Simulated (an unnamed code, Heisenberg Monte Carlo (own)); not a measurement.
**Two sublattices by hand: the ordering temperature of FeNi3 (Awaruite)**

FeNi3 (Awaruite) holds two kinds of magnetic site. Work out the mean-field ordering temperature by hand from the computed couplings, and check the program's value.

Program: the unnamed code. Level of theory: PBE; plane-wave spin-polarised DFT, collinear, default PAW files, exchange couplings from one run's states. Results are calculated unless marked as measured.

In doubt: couplings from runs with rigid moments are approximate, which bears on exchange couplings and what follows from them.

## (1) Set-up

The structure is cubic, space group Pm-3m (No. 221). Conventional cell: a = 3.545 Å, b = 3.545 Å, c = 3.545 Å, α = 90.00°, β = 90.00°, γ = 90.00°. Nearest to Fe lie 12 Ni at 2.51 Å. Nearest to Ni lie 4 Fe at 2.51 Å and 8 Ni at 2.51 Å. Farther neighbours are not listed.

## (2) The couplings

input.yaml reads:

```yaml
crystal:
  lattice:
    - [3.545, 0.0, 0.0]
    - [0.0, 3.545, 0.0]
    - [0.0, 0.0, 3.545]
  atoms:
    - { symbol: Fe, position: [0.0, 0.0, 0.0], spin: 2.9 }
    - { symbol: Ni, position: [0.0, 0.5, 0.5], spin: 0.7 }
    - { symbol: Ni, position: [0.5, 0.0, 0.5], spin: 0.7 }
    - { symbol: Ni, position: [0.5, 0.5, 0.0], spin: 0.7 }
magnetization:
  spin_polarized: true
kpoints:
  mp_grid: { grid: [12, 12, 12] }
  band_path:
    path:
      - [0.0, 0.0, 0.0]
      - [0.0, 0.5, 0.0]
      - [0.5, 0.5, 0.0]
      - [0.0, 0.0, 0.0]
      - [0.5, 0.5, 0.5]
      - [0.0, 0.5, 0.0]
      - [0.5, 0.5, 0.5]
    npoints: 11
hamiltonian:
  xc: pbe
scf:
  occupations: { method: fermi_dirac, width: 0.05 }
  lower_state_search: "off"
output:
  write_bands: true
  eigenstates:
    nscf_kmesh: { grid: [14, 14, 14] }
    top_band: c70
    exchange_couplings: { magnetic: [{ species: Fe }, { species: Ni }] }
checkpoint:
  read: ground.run
```

Run with:

```bash
$ dft run input.yaml --threads 2 --pin off --max-ram 5120MiB --backend cpu --events-out ev --progress --plain --runs-dir out
```

Numbers of over 12 decimals in the logs are rounded to 6 here.

What it wrote:

```text
[...]
k-point 0 ↑: bands = [... 31 lower, 17.5531, 17.5531, 17.5531, 17.6238, 17.6238, 17.6238, 20.4169, 20.4169, ... 6 higher]
  k-point 1 ↑: bands = [... 31 lower, 17.3964, 17.4248, 17.5512, 17.5512, 17.5531, 17.6239, 19.9443, 20.7047, ... 6 higher]
  k-point 2 ↑: bands = [... 31 lower, 17.2986, 17.3860, 17.4142, 17.4142, 17.5531, 17.6241, 18.8912, 21.4049, ... 6 higher]
  k-point 83 ↓: bands = [... 31 lower, 17.7057, 18.3419, 18.3419, 18.3419, 19.0758, 19.0758, 19.0758, 19.4184, ... 6 higher]
[key lines of the parts left out:]
SCF converged after 2 iterations
Magnetization: 4.8154 μB (37.4077 up, 32.5923 down)
Free energy (F): -22000.020879 eV
Fermi energy:    18.273739 eV
```

It took 3.8 min on 2 threads of Arm Neoverse V1, shared host; peak memory 0.86 GiB.

No rotation is typed; constrained moments failed or did not fit here, and the run fell back to rigid ones.

This run about the ferromagnetic state, at rigid moments, gave the couplings below, with E = −Σ J_ij e_i·e_j over ordered pairs of unit vectors. The magnetic atoms fall into two kinds: Fe(A) (Fe1) and Ni(B) (Ni2, Ni3 and Ni4). For one atom of each kind the table lists the shells whose term z × |J| reaches 1 % of the larger total from either end (a cut chosen so that the result stays within 4 % of the full sum); s is +1 for parallel and −1 for opposed moments in this state.

| from | to | distance (Å) | z | s | J (meV) | z s J (meV) |
| --- | --- | --- | --- | --- | --- | --- |
| Fe(A) | Fe(A) | 3.54 | 6 | +1 | 6.28 | 37.7 |
| Fe(A) | Fe(A) | 5.01 | 12 | +1 | -3.06 | -36.7 |
| Fe(A) | Ni(B) | 2.51 | 12 | +1 | 11.2 | 134 |
| Fe(A) | Ni(B) | 4.34 | 24 | +1 | 1.71 | 41.0 |
| Fe(A) | Ni(B) | 5.61 | 24 | +1 | 0.134 | 3.22 |
| Ni(B) | Fe(A) | 2.51 | 4 | +1 | 11.2 | 44.8 |
| Ni(B) | Fe(A) | 4.34 | 8 | +1 | 1.71 | 13.7 |
| Ni(B) | Fe(A) | 5.61 | 8 | +1 | 0.134 | 1.07 |
| Ni(B) | Ni(B) | 2.51 | 8 | +1 | 2.25 | 18 |
| Ni(B) | Ni(B) | 4.34 | 16 | +1 | 0.126 | 2.02 |

## (3) The molecular fields

Let m_A and m_B be the thermal means along each atom's own direction. Each pair counts twice, so an atom of kind a feels h_a = 2 Σ_b M_ab m_b, with M_ab the sum of z s J from a to the atoms of kind b. For classical unit spins m_a ≈ h_a/(3 k_BT) near the transition, so order sets in where k_BT = (2/3) λ, with λ the largest eigenvalue of M.

| M (meV) | to Fe(A) | to Ni(B) |
| --- | --- | --- |
| from Fe(A) | 0.9600 | 178.7 |
| from Ni(B) | 59.55 | 20.02 |

λ = (M_AA + M_BB)/2 + √[((M_AA − M_BB)/2)² + M_AB M_BA] = 10.49 + √[(-9.528)² + 10639] = 114 meV, so T = 2 × 114.1 / (3 × 0.08617) = 883 K. The program, with all shells, gives 903 K.

## (4) Outcome

```
largest eigenvalue of M               : 114 meV
mean-field temperature by hand        : 883 K
mean-field temperature of the program : 903 K
```

**Reading.** The 2 × 2 matrix gives a mean-field temperature of 883 K, 2.3 % from the program's value. The eigenvector has m_B/m_A = 0.63: just below the transition Fe(A) carries the larger order. With fluctuations the other estimates are 709 K by Tyablikov, 665 K by Monte Carlo (own code), smoothed heat-capacity peak and 755 K by its susceptibility peak.

Caveats: On simple test lattices, Monte Carlo cells of this size put the heat-capacity peak about 5 % under the transition. Couplings at another state differ pair by pair by 34 % of their summed size (both at rigid moments), so a Heisenberg model is only rough here. In sibling runs with other settings (strain; 3 of 3 at rigid moments) the mean-field temperature, where this order stays the lowest by its couplings, runs from 898 to 911 K. This exercise is set only for crystals whose listed pairs give the program's mean-field value within 4 %, so that agreement is no test of the method. Temperatures are for classical spins of fixed length. Couplings at rigid moments can miss size and sign. Moments collapsed or turned in other starts, so a Heisenberg model is a rough guide here. The cell is a database entry; whether it is the phase that this substance takes at low temperature was not checked, so the results belong to this structure alone. The program's own search for lower states was off in the run that this rests on.

[Logs and program files are shortened in this print: banners, set-up blocks, solver, clock and traceback lines can be left out without a mark of their own.]

[Logs are printed without paths, hosts, clocks, repeated set-up lines and the standing remarks that a program may print on its own settings, such as how far it seeks lower states.]

[Hosts, paths, dates, database ids (printed as entryN), source tags and the programs' standing remarks are cut or masked in the printed files.]

[Where a cell is said to come from a database of computed structures, the database is the Materials Project.]
